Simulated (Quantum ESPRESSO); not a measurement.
# Collinear magnetic orders of NiS with Quantum ESPRESSO

Wanted: the moments of NiS and the energy of each order that was tried.

Method: PBE with U = 6 eV on Ni d (ortho-atomic projectors); plane waves with GBRV 1.5 PBE potentials, no spin-orbit coupling, in Quantum ESPRESSO 7.5.

The database entry behind the starting cell differs from later determinations by our own check (about 0.4 % short), so it need not match the best structure at ambient conditions.

## (1) Starting point

The structure is hexagonal, space group P6_3/mmc (No. 194). Conventional cell: a = 3.425 Å, b = 3.425 Å, c = 5.340 Å, α = 90.00°, β = 90.00°, γ = 120.00°. Ni has 6 S at 2.39 Å and 2 Ni at 2.67 Å nearest. Nearest to S lie 6 Ni at 2.39 Å. Farther neighbours and most contacts between anions are not listed.

The cell comes from the Crystallography Open Database.

## (2) Run 1, typed as ferro ++

The signs are those of the starting moments on the seeded atoms, the atoms that are given a moment.

Contents of pw.in:

```
&CONTROL
  calculation = 'scf'
  prefix = 'pwscf'
  outdir = './tmp'
  pseudo_dir = './pseudo'
  disk_io = 'nowf'
/
&SYSTEM
  ibrav = 0
  nat = 4
  ntyp = 2
  ecutwfc = 40
  ecutrho = 280
  nbnd = 35
  occupations = 'smearing'
  smearing = 'fd'
  degauss = 0.00734986
  nspin = 2
  starting_magnetization(1) = 0.1111
  starting_magnetization(2) = 0
/
&ELECTRONS
  conv_thr = 8d-09
  electron_maxstep = 150
  mixing_beta = 0.3
/
ATOMIC_SPECIES
Ni     58.6934 ni_pbe_v1.4.uspp.F.UPF
S      32.0600 s_pbe_v1.4.uspp.F.UPF
CELL_PARAMETERS angstrom
   3.4250000000    0.0000000000    0.0000000000
  -1.7125000000    2.9661370080    0.0000000000
   0.0000000000    0.0000000000    5.3400000000
ATOMIC_POSITIONS crystal
Ni      0.0000000000    0.0000000000    0.0000000000
Ni      0.0000000000    0.0000000000    0.5000000000
S       0.3333333333    0.6666666667    0.2500000000
S       0.6666666667    0.3333333333    0.7500000000
K_POINTS automatic
8 8 4 0 0 0
HUBBARD {ortho-atomic}
U Ni-3d 6.0000
```

Launch:

```
OMP_NUM_THREADS=1 mpirun -n 2 pw.x -nk 2 -in pw.in > pw.out
```

What it wrote:

```text
Program PWSCF v.7.5 starts

     Message from routine setup:
     using ibrav=0 with symmetry is DISCOURAGED, use correct ibrav instead

     K-points division:     npool     =       2
     Subspace diagonalization in iterative solution of the eigenvalue problem:

     G-vector sticks info
     --------------------
     sticks:   dense  smooth     PW     G-vecs:    dense   smooth      PW
     Sum         805     463    151                28913    12431    2165

     Using Slab Decomposition

     bravais-lattice index     =            0
     lattice parameter (alat)  =       6.4723  a.u.
     unit-cell volume          =     366.0915 (a.u.)^3
     number of atoms/cell      =            4
     number of atomic types    =            2
     number of electrons       =        48.00
     number of Kohn-Sham states=           35
     kinetic-energy cutoff     =      40.0000  Ry
     charge density cutoff     =     280.0000  Ry
     scf convergence threshold =      8.0E-09
     mixing beta               =       0.3000
     number of iterations used =            8  plain     mixing
     Exchange-correlation=  SLA  PW   PBX  PBC
                           (   1   4   3   4   0   0   0)
     Hubbard projectors: ortho-atomic
     Hubbard parameters of DFT+U (Dudarev formulation) in eV:
     U(Ni-3d) =  6.0000

     Internal variables: lda_plus_u =T, lda_plus_u_kind = 0

     Internal variables: orbital_resolved =F, hub_pot_fix =F, apply_U = F

     celldm(1)=   6.472312  celldm(2)=   0.000000  celldm(3)=   0.000000
     celldm(4)=   0.000000  celldm(5)=   0.000000  celldm(6)=   0.000000

     crystal axes: (cart. coord. in units of alat)
               a(1) = (   1.000000   0.000000   0.000000 )
               a(2) = (  -0.500000   0.866025   0.000000 )
               a(3) = (   0.000000   0.000000   1.559124 )

     reciprocal axes: (cart. coord. in units 2 pi/alat)
               b(1) = (  1.000000  0.577350 -0.000000 )
               b(2) = (  0.000000  1.154701  0.000000 )
               b(3) = (  0.000000 -0.000000  0.641386 )

     PseudoPot. # 1 for Ni read from file:
     ni_pbe_v1.4.uspp.F.UPF
     Pseudo is Ultrasoft + core correction, Zval = 18.0
     Generated by new atomic code, or converted to UPF format
     Using radial grid of  865 points,  6 beta functions with:
                l(1) =   0
                l(2) =   0
                l(3) =   1
                l(4) =   1
                l(5) =   2
                l(6) =   2
     Q(r) pseudized with 10 coefficients,  rinner =    0.980   0.980   0.980
                                                       0.980   0.980

     PseudoPot. # 2 for S  read from file:
     s_pbe_v1.4.uspp.F.UPF
     Pseudo is Ultrasoft + core correction, Zval =  6.0
     Generated by new atomic code, or converted to UPF format
     Using radial grid of  907 points,  6 beta functions with:
                l(1) =   0
                l(2) =   0
                l(3) =   1
                l(4) =   1
                l(5) =   2
                l(6) =   2
     Q(r) pseudized with  8 coefficients,  rinner =    1.300   1.300   1.300
                                                       1.300   1.300

     atomic species   valence    mass     pseudopotential
     Ni               18.00    58.69340     Ni( 1.00)
     S                 6.00    32.06000     S ( 1.00)

     Starting magnetic structure
     atomic species   magnetization
     Ni              0.111
     S               0.000

     24 Sym. Ops., with inversion, found (12 have fractional translation)

   Cartesian axes

     site n.     atom                  positions (alat units)
         1        Ni     tau(   1) = (   0.0000000   0.0000000   0.0000000  )
         2        Ni     tau(   2) = (   0.0000000   0.0000000   0.7795620  )
         3        S      tau(   3) = (  -0.0000000   0.5773503   0.3897810  )
         4        S      tau(   4) = (   0.5000000   0.2886751   1.1693431  )

     number of k points=    30  Fermi-Dirac smearing, width (Ry)=  0.0073
                       cart. coord. in units 2pi/alat
        k(    1) = (   0.0000000   0.0000000   0.0000000), wk =   0.0039062
        k(    2) = (   0.0000000   0.0000000   0.1603464), wk =   0.0078125
        k(    3) = (   0.0000000   0.0000000  -0.3206929), wk =   0.0039062
        k(    4) = (   0.0000000   0.1443376   0.0000000), wk =   0.0234375
        k(    5) = (   0.0000000   0.1443376   0.1603464), wk =   0.0468750
        [... 25 further k-points ...]

     Dense  grid:    28913 G-vectors     FFT dimensions: (  36,  36,  54)

     Smooth grid:    12431 G-vectors     FFT dimensions: (  27,  27,  48)

     Check: negative core charge=   -0.000010
     Generating pointlists ...
     new r_m :   0.2874 (alat units)  1.8598 (a.u.) for type    1
     new r_m :   0.2874 (alat units)  1.8598 (a.u.) for type    2

     Initial potential from superposition of free atoms

     starting charge      43.9999, renormalised to      48.0000

     STARTING HUBBARD OCCUPATIONS:

     =================== HUBBARD OCCUPATIONS ===================
     ------------------------ ATOM    1 ------------------------
     Tr[ns(  1)] (up, down, total) =   5.00000  3.00000  8.00000
     Atomic magnetic moment for atom   1 =   2.00000
     [... lines left out ...]
     ------------------------ ATOM    2 ------------------------
     Tr[ns(  2)] (up, down, total) =   5.00000  3.00000  8.00000
     Atomic magnetic moment for atom   2 =   2.00000
     [... lines left out ...]
     Number of occupied Hubbard levels =   16.0000

     Atomic wfc used for Hubbard projectors are orthogonalized

     Starting wfcs are   34 randomized atomic wfcs +    1 random wfcs

     Self-consistent Calculation

     iteration #  1     ecut=    40.00 Ry     beta= 0.30
     Davidson diagonalization with overlap
     ethr =  1.00E-02,  avg # of iterations =  6.1

     =================== HUBBARD OCCUPATIONS ===================
     ------------------------ ATOM    1 ------------------------
     Tr[ns(  1)] (up, down, total) =   1.35619  0.59040  1.94659
     Atomic magnetic moment for atom   1 =   0.76578
     [... lines left out ...]
     ------------------------ ATOM    2 ------------------------
     Tr[ns(  2)] (up, down, total) =   1.35619  0.59040  1.94659
     Atomic magnetic moment for atom   2 =   0.76578
     [... lines left out ...]
     Number of occupied Hubbard levels =    3.8932

     total energy              =    -705.88011475 Ry
     estimated scf accuracy    <      90.67867789 Ry

     total magnetization       =     1.37 Bohr mag/cell
     absolute magnetization    =     1.81 Bohr mag/cell

     iteration #  2     ecut=    40.00 Ry     beta= 0.30
     Davidson diagonalization with overlap
     ethr =  1.00E-02,  avg # of iterations =  3.0

     total energy              =    -732.21246506 Ry
     estimated scf accuracy    <      33.37062955 Ry

     total magnetization       =     0.12 Bohr mag/cell
     absolute magnetization    =     0.16 Bohr mag/cell

     iteration #  3     ecut=    40.00 Ry     beta= 0.30
     Davidson diagonalization with overlap
     ethr =  1.00E-02,  avg # of iterations =  2.0

     total energy              =    -733.09434206 Ry
     estimated scf accuracy    <       7.48406088 Ry

     total magnetization       =     0.37 Bohr mag/cell
     absolute magnetization    =     0.41 Bohr mag/cell

     [... further iterations left out ...]

     iteration # 37     ecut=    40.00 Ry     beta= 0.30
     Davidson diagonalization with overlap
     ethr =  1.01E-08,  avg # of iterations =  1.6

     total energy              =    -734.45992961 Ry
     estimated scf accuracy    <       0.00000053 Ry

     total magnetization       =     3.85 Bohr mag/cell
     absolute magnetization    =     3.87 Bohr mag/cell

     iteration # 38     ecut=    40.00 Ry     beta= 0.30
     Davidson diagonalization with overlap
     ethr =  1.10E-09,  avg # of iterations =  2.0

     total energy              =    -734.45992989 Ry
     estimated scf accuracy    <       0.00000013 Ry

     total magnetization       =     3.85 Bohr mag/cell
     absolute magnetization    =     3.87 Bohr mag/cell

     iteration # 39     ecut=    40.00 Ry     beta= 0.30
     Davidson diagonalization with overlap
     ethr =  2.66E-10,  avg # of iterations =  2.0

     total energy              =    -734.45992998 Ry
     estimated scf accuracy    <       0.00000001 Ry

     total magnetization       =     3.85 Bohr mag/cell
     absolute magnetization    =     3.87 Bohr mag/cell

     iteration # 40     ecut=    40.00 Ry     beta= 0.30
     Davidson diagonalization with overlap
     ethr =  2.25E-11,  avg # of iterations =  2.0

     Magnetic moment per site  (integrated on atomic sphere of radius R)
     atom   1 (R=0.287)  charge= 16.3159  magn=  1.5448
     atom   2 (R=0.287)  charge= 16.3159  magn=  1.5448
     atom   3 (R=0.287)  charge=  4.1639  magn=  0.2653
     atom   4 (R=0.287)  charge=  4.1639  magn=  0.2653

     End of self-consistent calculation

     =================== HUBBARD OCCUPATIONS ===================
     ------------------------ ATOM    1 ------------------------
     Tr[ns(  1)] (up, down, total) =   4.94396  3.43548  8.37944
     Atomic magnetic moment for atom   1 =   1.50848
     [... lines left out ...]
     ------------------------ ATOM    2 ------------------------
     Tr[ns(  2)] (up, down, total) =   4.94396  3.43548  8.37944
     Atomic magnetic moment for atom   2 =   1.50848
     [... lines left out ...]
     Number of occupied Hubbard levels =   16.7589

     [... lines left out ...]
     the Fermi energy is    12.9472 ev

!    total energy              =    -734.45993000 Ry
     estimated scf accuracy    <          3.6E-09 Ry
     smearing contrib. (-TS)   =      -0.00217899 Ry
     internal energy E=F+TS    =    -734.45775102 Ry

     The total energy is F=E-TS. E is the sum of the following terms:
     one-electron contribution =    -516.47758347 Ry
     hartree contribution      =     282.57570787 Ry
     xc contribution           =     -88.37018553 Ry
     ewald contribution        =    -412.40287979 Ry
     Hubbard energy            =       0.21718990 Ry

     total magnetization       =     3.85 Bohr mag/cell
     absolute magnetization    =     3.87 Bohr mag/cell

     convergence has been achieved in  40 iterations

=------------------------------------------------------------------------------=
   JOB DONE.
=------------------------------------------------------------------------------=
```

Run time: 4.4 min. Hardware: 2 MPI ranks of Arm Neoverse N1, shared host; peak memory 0.29 GiB.

Spin moment in the atom's sphere by atom:

```tsv
atom	spin moment in the atom's sphere (μB)
Ni1	1.54
Ni2	1.54
S3	0.27
S4	0.27
```

Read from the output:

| Quantity | Value |
| --- | --- |
| smearing term TS | 0.02965 eV |
| magnetization | 3.852 μB |
| absolute magnetization | 3.87 μB |
| final state | ferromagnetic |

(Part 1 of 3 ends here.)

[Logs and program files are shortened in this print: banners, set-up blocks, solver, clock and traceback lines can be left out without a mark of their own.]

[Logs are printed without paths, hosts, clocks, repeated set-up lines and the standing remarks that a program may print on its own settings, such as how far it seeks lower states.]

[Hosts, paths, dates, database ids (printed as entryN), source tags and the programs' standing remarks are cut or masked in the printed files.]

[Where a cell is said to come from a database of computed structures, the database is the Materials Project.]
